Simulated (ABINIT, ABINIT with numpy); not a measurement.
# Zero-point renormalisation of the gap of RbBr by perturbation theory

How far do phonons shift the band edges of RbBr, and how fast does the sum over wavevectors converge?

Main program and level: ABINIT 10.8.3; DFT LDA, scalar-relativistic, plane waves, PseudoDojo norm-conserving pseudopotentials.

This is a report of a sequence of runs, with most program output left out.

The database entry behind the starting cell differs from later determinations by our own check (about 0.5 % short), so it need not match the best structure at ambient conditions.

## 1. Set-up

The structure is cubic, space group Fm-3m (No. 225). The conventional cell has a = 6.854 Å, b = 6.854 Å, c = 6.854 Å, α = 90.00°, β = 90.00°, γ = 90.00°. Nearest to Rb lie 6 Br at 3.43 Å. Nearest to Br lie 6 Rb at 3.43 Å. Farther neighbours and most contacts between anions are not listed.

## 2. Relaxing the structure

Gaps and masses hang on the geometry, which is therefore relaxed at this level first.

Contents of relax.abi:

```
# relaxation
ionmov 2
optcell 2
ecutsm 0.5
dilatmx 1.08
ntime 40
tolmxf 2.0d-06
tolvrs 1.0d-14
prtwf 0
prtden 0
chksymtnons 0

# basis, mesh and filling
ecut 22.0
ngkpt 4 4 4
nshiftk 1
shiftk 0.0 0.0 0.0
istwfk *1
occopt 1
nband 8
nstep 100
diemac 9.0
prtebands 0
prtgsr 0

# cell and atoms
acell 9.15857633 9.15857633 9.15857633
rprim 
    -0.7071067812 0.0 0.7071067812
    0.0 0.7071067812 0.7071067812
    -0.7071067812 0.7071067812 0.0
ntypat 2
znucl 37 35
natom 2
typat 1 2
xred 
    0.0 0.0 0.0
    0.5 0.5 0.5
pp_dirpath "./pseudo"
pseudos "Rb.upf, Br.upf"
```

Run with:

```console
> OMP_NUM_THREADS=1 mpirun -n 4 abinit relax.abi > relax.log
```

Run time: 19 s. Hardware: 4 MPI ranks of Arm Neoverse V1, shared host; peak memory 0.09 GiB; 74 s of CPU time.

Step by step:

| step | energy less that of the first step (eV) | largest force (eV/Å) | volume (Å³) |
| --- | --- | --- | --- |
| 1 | 0.0000 | 0.0000 | 80.50 |
| 2 | -0.0023 | 0.0000 | 80.19 |
| 3 | -0.0260 | 0.0000 | 73.26 |
| 4 | -0.0266 | 0.0000 | 74.25 |
| 5 | -0.0266 | 0.0000 | 74.12 |
| 6 | -0.0266 | 0.0000 | 74.11 |

| conventional cell, symmetrised | before | after | change |
| --- | --- | --- | --- |
| a (Å) | 6.854 | 6.668 | -2.7 % |
| b (Å) | 6.854 | 6.668 | -2.7 % |
| c (Å) | 6.854 | 6.668 | -2.7 % |
| volume (Å³/atom) | 40.25 | 37.06 | -7.9 % |

The relaxed structure:

```
Rb Br
1.0
    -3.33392    0.00000    3.33392
     0.00000    3.33392    3.33392
    -3.33392    3.33392    0.00000
Rb Br
1 1
Direct
  0.00000 0.00000 0.00000
  0.50000 0.50000 0.50000
```

This step gave:

| Property | Result |
| --- | --- |
| free energy | -1170.6394 eV |
| volume per atom | 37.06 Å³ |
| pressure | 2.59e-6 GPa |

The cell shrank by 7.9 % in volume.

## 3. Ground state

The ground state, with its potential written out for the Sternheimer part of the self-energy.

Contents of gs.abi:

```
# ground state
tolvrs 1.0d-16
prtden 1
prtwf 1

# basis, mesh and filling
ecut 22.0
ngkpt 4 4 4
nshiftk 1
shiftk 0.0 0.0 0.0
istwfk *1
occopt 1
nband 8
nstep 100
diemac 9.0
prtebands 0
prtgsr 0

# cell and atoms
acell 8.909834339 8.909834339 8.909834339
rprim 
    -0.7071067812 0.0 0.7071067812
    0.0 0.7071067812 0.7071067812
    -0.7071067812 0.7071067812 0.0
ntypat 2
znucl 37 35
natom 2
typat 1 2
xred 
    0.0 0.0 0.0
    0.5 0.5 0.5
pp_dirpath "./pseudo"
pseudos "Rb.upf, Br.upf"

prtpot 1
```

Run with:

```console
> OMP_NUM_THREADS=1 mpirun -n 4 abinit gs.abi > gs.log
```

Elapsed: 4.4 s, on 4 MPI ranks; peak memory 0.08 GiB.

Numbers from this step:

```
free energy : -1170.6397 eV
pressure    : -0.04087 GPa
```

The run ends at a pressure of -0.04 GPa.

## 4. Linear response on the coarse mesh

Phonons and first-order potentials on the 4×4×4 mesh, with the field response for the long-range dipole terms.

Contents of dfpt.abi:

```
ndtset 9

# common to the responses
getwfk_filepath "gso_WFK"
nqpt 1
kptopt 3
rfphon 1
rfatpol 1 2
rfdir 1 1 1
tolvrs 1.0d-08
prtpot 1
prtwf 0
prepgkk 0

# d/dk
qpt1 0.0 0.0 0.0
kptopt1 2
rfphon1 0
rfelfd1 2
iscf1 -3
tolvrs1 0.0
tolwfr1 1.0d-18
prtwf1 1
prtpot1 0

# zone centre: displacements and field
qpt2 0.0 0.0 0.0
kptopt2 2
rfelfd2 3
getddk2 1

# the other wavevectors
qpt3 0.25 0.0 0.0
qpt4 0.5 0.0 0.0
qpt5 0.25 0.25 0.0
qpt6 0.5 0.25 0.0
qpt7 -0.25 0.25 0.0
qpt8 0.5 0.5 0.0
qpt9 -0.25 0.5 0.25
getwfq_filepath3 "gso_WFK"
getwfq_filepath4 "gso_WFK"
getwfq_filepath5 "gso_WFK"
getwfq_filepath6 "gso_WFK"
getwfq_filepath7 "gso_WFK"
getwfq_filepath8 "gso_WFK"
getwfq_filepath9 "gso_WFK"

# basis, mesh and filling
ecut 22.0
ngkpt 4 4 4
nshiftk 1
shiftk 0.0 0.0 0.0
istwfk *1
occopt 1
nband 8
nstep 100
diemac 9.0
prtebands 0
prtgsr 0

# cell and atoms
acell 8.909834339 8.909834339 8.909834339
rprim 
    -0.7071067812 0.0 0.7071067812
    0.0 0.7071067812 0.7071067812
    -0.7071067812 0.7071067812 0.0
ntypat 2
znucl 37 35
natom 2
typat 1 2
xred 
    0.0 0.0 0.0
    0.5 0.5 0.5
pp_dirpath "./pseudo"
pseudos "Rb.upf, Br.upf"
```

Run with:

```console
> OMP_NUM_THREADS=1 mpirun -n 4 abinit dfpt.abi > dfpt.log
```

Run time: 5.9 min. Hardware: 4 MPI ranks; peak memory 0.11 GiB; 24 min of CPU time.

ε∞:

```
2.76 0.00 0.00
0.00 2.76 0.00
0.00 0.00 2.76
```

The ε∞ is isotropic, 2.76.

## 5. Bands for the sum, n bands 22

The sum over wavevectors needs wavefunctions at k + q, with a few empty bands.

Contents of nscf4_18.abi:

```
# bands on the mesh of the sum
iscf -2
getden_filepath "gso_DEN"
tolwfr 1.0d-16
nbdbuf 4
prtwf 1

# basis, mesh and filling
ecut 22.0
ngkpt 4 4 4
nshiftk 1
shiftk 0.0 0.0 0.0
istwfk *1
occopt 1
nband 22
nstep 100
diemac 9.0
prtebands 0
prtgsr 0

# cell and atoms
acell 8.909834339 8.909834339 8.909834339
rprim 
    -0.7071067812 0.0 0.7071067812
    0.0 0.7071067812 0.7071067812
    -0.7071067812 0.7071067812 0.0
ntypat 2
znucl 37 35
natom 2
typat 1 2
xred 
    0.0 0.0 0.0
    0.5 0.5 0.5
pp_dirpath "./pseudo"
pseudos "Rb.upf, Br.upf"
```

Run with:

```console
> OMP_NUM_THREADS=1 mpirun -n 4 abinit nscf4_18.abi > nscf4_18.log
```

It took 5.7 s on 4 MPI ranks; peak memory 0.07 GiB; 22 s of CPU time.

This step gave:

```
gap on the mesh of this run : 4.157 eV
```

## 6. Self-energy, k-mesh 4×4×4, fine mesh 4×4×4

The Fan–Migdal and Debye–Waller terms at the band edges. High empty bands enter by the Sternheimer equation, and the divergence of polar coupling at the zone centre is integrated analytically.

Contents of eph_q4.abi:

```
# electron-phonon self-energy
optdriver 7
eph_task 4
getddb_filepath "merged_DDB"
getdvdb_filepath "merged_DVDB"
getwfk_filepath "nscf4_18o_WFK"
getpot_filepath "gso_POT"
ddb_ngqpt 4 4 4
eph_ngqpt_fine 4 4 4
eph_stern 1
eph_intmeth 1
zcut 0.01 eV
tmesh 0.0 100.0 9
gw_qprange 0
symsigma 1
eph_frohl_ntheta 12
nfreqsp 241
freqspmax 2.4 eV
prtphdos 0
mixprec 1
boxcutmin 1.1
tolwfr 1.0d-14

# basis, mesh and filling
ecut 22.0
ngkpt 4 4 4
nshiftk 1
shiftk 0.0 0.0 0.0
istwfk *1
occopt 1
nband 18
nstep 100
diemac 9.0
prtebands 0
prtgsr 0

# cell and atoms
acell 8.909834339 8.909834339 8.909834339
rprim 
    -0.7071067812 0.0 0.7071067812
    0.0 0.7071067812 0.7071067812
    -0.7071067812 0.7071067812 0.0
ntypat 2
znucl 37 35
natom 2
typat 1 2
xred 
    0.0 0.0 0.0
    0.5 0.5 0.5
pp_dirpath "./pseudo"
pseudos "Rb.upf, Br.upf"
```

Contents of mrgddb.in:

```
merged_DDB
merged
8
dfpto_DS2_DDB
dfpto_DS3_DDB
dfpto_DS4_DDB
dfpto_DS5_DDB
dfpto_DS6_DDB
dfpto_DS7_DDB
dfpto_DS8_DDB
dfpto_DS9_DDB
```

Contents of mrgdv.in:

```
merged_DVDB
merged
28
dfpto_DS2_POT1
dfpto_DS2_POT4
dfpto_DS3_POT1
dfpto_DS3_POT2
dfpto_DS3_POT4
dfpto_DS3_POT5
dfpto_DS4_POT1
dfpto_DS4_POT2
dfpto_DS4_POT4
dfpto_DS4_POT5
dfpto_DS5_POT1
dfpto_DS5_POT4
dfpto_DS6_POT1
dfpto_DS6_POT2
dfpto_DS6_POT3
dfpto_DS6_POT4
dfpto_DS6_POT5
dfpto_DS6_POT6
dfpto_DS7_POT1
dfpto_DS7_POT3
dfpto_DS7_POT4
dfpto_DS7_POT6
dfpto_DS8_POT1
dfpto_DS8_POT4
dfpto_DS9_POT1
dfpto_DS9_POT2
dfpto_DS9_POT4
dfpto_DS9_POT5
```

Run with:

```console
> OMP_NUM_THREADS=1 mpirun -n 4 abinit eph_q4.abi > eph_q4.log
```

Run time: 3.6 s. Hardware: 4 MPI ranks; peak memory 0.08 GiB; 14 s of CPU time.

Bands 1 to 8 are filled; E_QP and Z are left blank where the level sits near a pole and the linearised equation fails. Self energy, by row:

| T (K) | k1 | k2 | k3 | band | E_KS (eV) | E_QP (eV) | E_QP - E_KS (eV) | Re Sigma(E_KS) (eV) | Im Sigma(E_KS) (eV) | Z | Fan-Migdal (eV) | Debye-Waller (eV) |
| --- | --- | --- | --- | --- | --- | --- | --- | --- | --- | --- | --- | --- |
| 0 | 0 | 0 | 0 | 6 | -0.86 | -0.687 | 0.173 | 0.195 | -0.001 | 0.887 | -0.176 | 0.371 |
| 0 | 0 | 0 | 0 | 7 | -0.86 | -0.687 | 0.173 | 0.195 | -0.001 | 0.887 | -0.176 | 0.371 |
| 0 | 0 | 0 | 0 | 8 | -0.86 | -0.687 | 0.173 | 0.195 | -0.001 | 0.887 | -0.176 | 0.371 |
| 0 | 0 | 0 | 0 | 9 | 3.297 | 3.119 | -0.177 | -0.179 | 0 | 0.993 | -0.408 | 0.229 |
| 300 | 0 | 0 | 0 | 6 | -0.86 | -0.678 | 0.182 | 0.301 | -0.007 | 0.606 | -2.664 | 2.965 |
| 300 | 0 | 0 | 0 | 7 | -0.86 | -0.678 | 0.182 | 0.301 | -0.007 | 0.606 | -2.664 | 2.965 |
| 300 | 0 | 0 | 0 | 8 | -0.86 | -0.678 | 0.182 | 0.301 | -0.007 | 0.606 | -2.664 | 2.965 |
| 300 | 0 | 0 | 0 | 9 | 3.297 | 3.084 | -0.213 | -0.224 | -0.001 | 0.95 | -2.06 | 1.835 |
| 600 | 0 | 0 | 0 | 6 | -0.86 | - | - | 0.432 | -0.013 | - | -5.469 | 5.901 |
| 600 | 0 | 0 | 0 | 7 | -0.86 | - | - | 0.432 | -0.013 | - | -5.469 | 5.901 |
| 600 | 0 | 0 | 0 | 8 | -0.86 | - | - | 0.432 | -0.013 | - | -5.469 | 5.901 |
| 600 | 0 | 0 | 0 | 9 | 3.297 | 3.044 | -0.253 | -0.279 | -0.001 | 0.905 | -3.932 | 3.653 |

Non-adiabatic Allen-Heine-Cardona theory, fixed cell. Table of shift of the fundamental gap, on the mass shell by temperature:

| temperature (K) | shift of the fundamental gap, on the mass shell (meV) |
| --- | --- |
| 0 | -374 |
| 100 | -407 |
| 200 | -464 |
| 300 | -525 |
| 400 | -588 |
| 500 | -649 |
| 600 | -711 |
| 700 | -773 |
| 800 | -835 |

## 7. Self-energy, k-mesh 8×8×8, fine mesh 8×8×8

A denser mesh for the sum, with the potentials interpolated from the coarse one.

eph_q8.abi, as its differences from eph_q4.abi of step 6:

```diff
@@ -5,6 +5,6 @@
 getdvdb_filepath "merged_DVDB"
-getwfk_filepath "nscf4_18o_WFK"
+getwfk_filepath "nscf8_18o_WFK"
 getpot_filepath "gso_POT"
 ddb_ngqpt 4 4 4
-eph_ngqpt_fine 4 4 4
+eph_ngqpt_fine 8 8 8
 eph_stern 1
@@ -25,3 +25,3 @@
 ecut 22.0
-ngkpt 4 4 4
+ngkpt 8 8 8
 nshiftk 1
```

Run with:

```console
> OMP_NUM_THREADS=1 mpirun -n 4 abinit eph_q8.abi > eph_q8.log
```

Wall time 7.2 s (4 MPI ranks); peak memory 0.1 GiB; 28 s of CPU time.

Bands 1 to 8 are filled; E_QP and Z are left blank where the level sits near a pole and the linearised equation fails. Self energy, by row:

| T (K) | k1 | k2 | k3 | band | E_KS (eV) | E_QP (eV) | E_QP - E_KS (eV) | Re Sigma(E_KS) (eV) | Im Sigma(E_KS) (eV) | Z | Fan-Migdal (eV) | Debye-Waller (eV) |
| --- | --- | --- | --- | --- | --- | --- | --- | --- | --- | --- | --- | --- |
| 0 | 0 | 0 | 0 | 6 | -0.86 | -0.766 | 0.094 | 0.13 | -0.004 | 0.724 | -0.25 | 0.38 |
| 0 | 0 | 0 | 0 | 7 | -0.86 | -0.766 | 0.094 | 0.13 | -0.004 | 0.724 | -0.25 | 0.38 |
| 0 | 0 | 0 | 0 | 8 | -0.86 | -0.766 | 0.094 | 0.13 | -0.004 | 0.724 | -0.25 | 0.38 |
| 0 | 0 | 0 | 0 | 9 | 3.297 | 3.2 | -0.097 | -0.098 | 0 | 0.985 | -0.333 | 0.234 |
| 300 | 0 | 0 | 0 | 6 | -0.86 | - | - | 0.297 | -0.025 | - | -2.887 | 3.184 |
| 300 | 0 | 0 | 0 | 7 | -0.86 | - | - | 0.297 | -0.025 | - | -2.887 | 3.184 |
| 300 | 0 | 0 | 0 | 8 | -0.86 | - | - | 0.297 | -0.025 | - | -2.887 | 3.184 |
| 300 | 0 | 0 | 0 | 9 | 3.297 | 3.155 | -0.142 | -0.155 | -0.001 | 0.92 | -2.13 | 1.976 |
| 600 | 0 | 0 | 0 | 6 | -0.86 | - | - | 0.512 | -0.052 | - | -5.827 | 6.339 |
| 600 | 0 | 0 | 0 | 7 | -0.86 | - | - | 0.512 | -0.052 | - | -5.827 | 6.339 |
| 600 | 0 | 0 | 0 | 8 | -0.86 | - | - | 0.512 | -0.052 | - | -5.827 | 6.339 |
| 600 | 0 | 0 | 0 | 9 | 3.297 | 3.106 | -0.19 | -0.223 | -0.002 | 0.853 | -4.156 | 3.933 |

Non-adiabatic Allen-Heine-Cardona theory, fixed cell. The shift of the fundamental gap, on the mass shell by temperature:

| temperature (K) | shift of the fundamental gap, on the mass shell (meV) |
| --- | --- |
| 0 | -228 |
| 100 | -272 |
| 200 | -359 |
| 300 | -452 |
| 400 | -545 |
| 500 | -640 |
| 600 | -735 |
| 700 | -830 |
| 800 | -925 |

On the mass shell the zero-point shift moves by +146 meV from the mesh before.

## 8. The electron–phonon self-energy, k-mesh 16×16×16, fine mesh 16×16×16

eph_q16.abi, as its differences from eph_q8.abi of step 7:

```diff
@@ -5,6 +5,6 @@
 getdvdb_filepath "merged_DVDB"
-getwfk_filepath "nscf8_18o_WFK"
+getwfk_filepath "nscf16_18o_WFK"
 getpot_filepath "gso_POT"
 ddb_ngqpt 4 4 4
-eph_ngqpt_fine 8 8 8
+eph_ngqpt_fine 16 16 16
 eph_stern 1
@@ -25,3 +25,3 @@
 ecut 22.0
-ngkpt 8 8 8
+ngkpt 16 16 16
 nshiftk 1
```

Run with:

```console
> OMP_NUM_THREADS=1 mpirun -n 4 abinit eph_q16.abi > eph_q16.log
```

Wall time 21 s (4 MPI ranks); peak memory 0.14 GiB.

Bands 1 to 8 are filled; E_QP and Z are left blank where the level sits near a pole and the linearised equation fails. Self energy, by row:

| T (K) | k1 | k2 | k3 | band | E_KS (eV) | E_QP (eV) | E_QP - E_KS (eV) | Re Sigma(E_KS) (eV) | Im Sigma(E_KS) (eV) | Z | Fan-Migdal (eV) | Debye-Waller (eV) |
| --- | --- | --- | --- | --- | --- | --- | --- | --- | --- | --- | --- | --- |
| 0 | 0 | 0 | 0 | 6 | -0.86 | -0.803 | 0.057 | 0.108 | -0.01 | 0.529 | -0.274 | 0.383 |
| 0 | 0 | 0 | 0 | 7 | -0.86 | -0.803 | 0.057 | 0.108 | -0.01 | 0.529 | -0.274 | 0.383 |
| 0 | 0 | 0 | 0 | 8 | -0.86 | -0.803 | 0.057 | 0.108 | -0.01 | 0.529 | -0.274 | 0.383 |
| 0 | 0 | 0 | 0 | 9 | 3.297 | 3.238 | -0.059 | -0.062 | -0.001 | 0.941 | -0.299 | 0.236 |
| 300 | 0 | 0 | 0 | 6 | -0.86 | - | - | 0.305 | -0.109 | - | -3.024 | 3.329 |
| 300 | 0 | 0 | 0 | 7 | -0.86 | - | - | 0.305 | -0.109 | - | -3.024 | 3.329 |
| 300 | 0 | 0 | 0 | 8 | -0.86 | - | - | 0.305 | -0.109 | - | -3.024 | 3.329 |
| 300 | 0 | 0 | 0 | 9 | 3.297 | 3.191 | -0.106 | -0.136 | -0.003 | 0.78 | -2.204 | 2.068 |
| 600 | 0 | 0 | 0 | 6 | -0.86 | - | - | 0.56 | -0.242 | - | -6.069 | 6.629 |
| 600 | 0 | 0 | 0 | 7 | -0.86 | - | - | 0.56 | -0.242 | - | -6.069 | 6.629 |
| 600 | 0 | 0 | 0 | 8 | -0.86 | - | - | 0.56 | -0.242 | - | -6.069 | 6.629 |
| 600 | 0 | 0 | 0 | 9 | 3.297 | 3.151 | -0.146 | -0.228 | -0.006 | 0.637 | -4.345 | 4.117 |

Non-adiabatic Allen-Heine-Cardona theory, fixed cell. Shift of the fundamental gap, on the mass shell against temperature:

| temperature (K) | shift of the fundamental gap, on the mass shell (meV) |
| --- | --- |
| 0 | -170 |
| 100 | -222 |
| 200 | -328 |
| 300 | -441 |
| 400 | -557 |
| 500 | -672 |
| 600 | -788 |
| 700 | -904 |
| 800 | -1021 |

On the mass shell the zero-point shift moves by +58 meV from the mesh before.

## 9. The electron–phonon self-energy, k-mesh 24×24×24, fine mesh 24×24×24

eph_q24.abi, as its differences from eph_q16.abi of step 8:

```diff
@@ -5,6 +5,6 @@
 getdvdb_filepath "merged_DVDB"
-getwfk_filepath "nscf16_18o_WFK"
+getwfk_filepath "nscf24_18o_WFK"
 getpot_filepath "gso_POT"
 ddb_ngqpt 4 4 4
-eph_ngqpt_fine 16 16 16
+eph_ngqpt_fine 24 24 24
 eph_stern 1
@@ -25,3 +25,3 @@
 ecut 22.0
-ngkpt 16 16 16
+ngkpt 24 24 24
 nshiftk 1
```

Run with:

```console
> OMP_NUM_THREADS=1 mpirun -n 4 abinit eph_q24.abi > eph_q24.log
```

Wall time 54 s (4 MPI ranks); peak memory 0.24 GiB.

Bands 1 to 8 are filled; E_QP and Z are left blank where the level sits near a pole and the linearised equation fails. Self energy, by row:

| T (K) | k1 | k2 | k3 | band | E_KS (eV) | E_QP (eV) | E_QP - E_KS (eV) | Re Sigma(E_KS) (eV) | Im Sigma(E_KS) (eV) | Z | Fan-Migdal (eV) | Debye-Waller (eV) |
| --- | --- | --- | --- | --- | --- | --- | --- | --- | --- | --- | --- | --- |
| 0 | 0 | 0 | 0 | 6 | -0.86 | - | - | 0.104 | -0.015 | - | -0.279 | 0.383 |
| 0 | 0 | 0 | 0 | 7 | -0.86 | - | - | 0.104 | -0.015 | - | -0.279 | 0.383 |
| 0 | 0 | 0 | 0 | 8 | -0.86 | - | - | 0.104 | -0.015 | - | -0.279 | 0.383 |
| 0 | 0 | 0 | 0 | 9 | 3.297 | 3.25 | -0.047 | -0.053 | -0.002 | 0.872 | -0.29 | 0.236 |
| 300 | 0 | 0 | 0 | 6 | -0.86 | - | - | 0.304 | -0.12 | - | -3.076 | 3.38 |
| 300 | 0 | 0 | 0 | 7 | -0.86 | - | - | 0.304 | -0.12 | - | -3.076 | 3.38 |
| 300 | 0 | 0 | 0 | 8 | -0.86 | - | - | 0.304 | -0.12 | - | -3.076 | 3.38 |
| 300 | 0 | 0 | 0 | 9 | 3.297 | 3.215 | -0.081 | -0.145 | -0.008 | 0.563 | -2.244 | 2.1 |
| 600 | 0 | 0 | 0 | 6 | -0.86 | - | - | 0.563 | -0.262 | - | -6.168 | 6.731 |
| 600 | 0 | 0 | 0 | 7 | -0.86 | - | - | 0.563 | -0.262 | - | -6.168 | 6.731 |
| 600 | 0 | 0 | 0 | 8 | -0.86 | - | - | 0.563 | -0.262 | - | -6.168 | 6.731 |
| 600 | 0 | 0 | 0 | 9 | 3.297 | - | - | -0.261 | -0.018 | - | -4.442 | 4.181 |

Non-adiabatic Allen-Heine-Cardona theory, fixed cell. Table of shift of the fundamental gap, on the mass shell by temperature:

| temperature (K) | shift of the fundamental gap, on the mass shell (meV) |
| --- | --- |
| 0 | -157 |
| 100 | -212 |
| 200 | -327 |
| 300 | -449 |
| 400 | -573 |
| 500 | -698 |
| 600 | -824 |
| 700 | -950 |
| 800 | -1076 |

On the mass shell the zero-point shift moves by +13 meV from the mesh before.

## 10. Self-energy on 24×24×24, no Fröhlich term, k-mesh 24×24×24, fine mesh 24×24×24

eph_q24-nofrohl.abi, as its differences from eph_q24.abi of step 9:

```diff
@@ -15,3 +15,3 @@
 symsigma 1
-eph_frohl_ntheta 12
+eph_frohl_ntheta 0
 nfreqsp 241
```

Run with:

```console
> OMP_NUM_THREADS=1 mpirun -n 4 abinit eph_q24-nofrohl.abi > eph_q24-nofrohl.log
```

It took 54 s on 4 MPI ranks; peak memory 0.24 GiB; 3.6 min of CPU time.

Numbers from this step:

- zero-point shift, linearised: -57 meV
- zero-point shift on the mass shell: -101 meV
- valence shift: 76 meV, on the mass shell, 0 K
- conduction shift: -25 meV, on the mass shell, 0 K
- gap shift at 300 K: -392 meV

Bands 1 to 8 are filled; E_QP and Z are left blank where the level sits near a pole and the linearised equation fails. Self energy, by row:

| T (K) | k1 | k2 | k3 | band | E_KS (eV) | E_QP (eV) | E_QP - E_KS (eV) | Re Sigma(E_KS) (eV) | Im Sigma(E_KS) (eV) | Z | Fan-Migdal (eV) | Debye-Waller (eV) |
| --- | --- | --- | --- | --- | --- | --- | --- | --- | --- | --- | --- | --- |
| 0 | 0 | 0 | 0 | 6 | -0.86 | - | - | 0.076 | -0.015 | - | -0.307 | 0.383 |
| 0 | 0 | 0 | 0 | 7 | -0.86 | - | - | 0.076 | -0.015 | - | -0.307 | 0.383 |
| 0 | 0 | 0 | 0 | 8 | -0.86 | - | - | 0.076 | -0.015 | - | -0.307 | 0.383 |
| 0 | 0 | 0 | 0 | 9 | 3.297 | 3.275 | -0.022 | -0.025 | -0.002 | 0.872 | -0.262 | 0.236 |
| 300 | 0 | 0 | 0 | 6 | -0.86 | - | - | 0.276 | -0.12 | - | -3.104 | 3.38 |
| 300 | 0 | 0 | 0 | 7 | -0.86 | - | - | 0.276 | -0.12 | - | -3.104 | 3.38 |
| 300 | 0 | 0 | 0 | 8 | -0.86 | - | - | 0.276 | -0.12 | - | -3.104 | 3.38 |
| 300 | 0 | 0 | 0 | 9 | 3.297 | 3.231 | -0.066 | -0.116 | -0.008 | 0.563 | -2.216 | 2.1 |
| 600 | 0 | 0 | 0 | 6 | -0.86 | - | - | 0.535 | -0.262 | - | -6.196 | 6.731 |
| 600 | 0 | 0 | 0 | 7 | -0.86 | - | - | 0.535 | -0.262 | - | -6.196 | 6.731 |
| 600 | 0 | 0 | 0 | 8 | -0.86 | - | - | 0.535 | -0.262 | - | -6.196 | 6.731 |
| 600 | 0 | 0 | 0 | 9 | 3.297 | - | - | -0.233 | -0.018 | - | -4.414 | 4.181 |

Non-adiabatic Allen-Heine-Cardona theory, fixed cell. Table of shift of the fundamental gap, on the mass shell by temperature:

| temperature (K) | shift of the fundamental gap, on the mass shell (meV) |
| --- | --- |
| 0 | -101 |
| 100 | -156 |
| 200 | -271 |
| 300 | -392 |
| 400 | -517 |
| 500 | -642 |
| 600 | -768 |
| 700 | -894 |
| 800 | -1020 |

This run: without the analytic Froehlich term at the zone centre.

Side by side:

| quantity | this run | reference run on the same mesh | difference |
| --- | --- | --- | --- |
| zero-point shift on the mass shell (meV) | -101 | -157 | 56 |
| valence shift (meV, on the mass shell, 0 K) | 76 | 104 | -28 |
| conduction shift (meV, on the mass shell, 0 K) | -25 | -53 | 28 |
| gap shift at 300 K (meV) | -392 | -449 | 57 |

The two runs differ clearly in the conduction shift: -25 meV, on the mass shell, 0 K against -53 meV, on the mass shell, 0 K.

## 11. Convergence with the mesh

This step: DFT LDA, scalar-relativistic, plane waves, PseudoDojo norm-conserving pseudopotentials (ABINIT with numpy post-processing).

Hardware: a CPU of Arm Neoverse V1, shared host.

[end of part 1 of 2]

[Launcher and loader lines and one remark on files are left out of these logs.]

[Logs are printed without paths, hosts, clocks, repeated set-up lines and the standing remarks that a program may print on its own settings, such as how far it seeks lower states.]

[Hosts, paths, dates, database ids (printed as entryN), source tags and the programs' standing remarks are cut or masked in the printed files.]
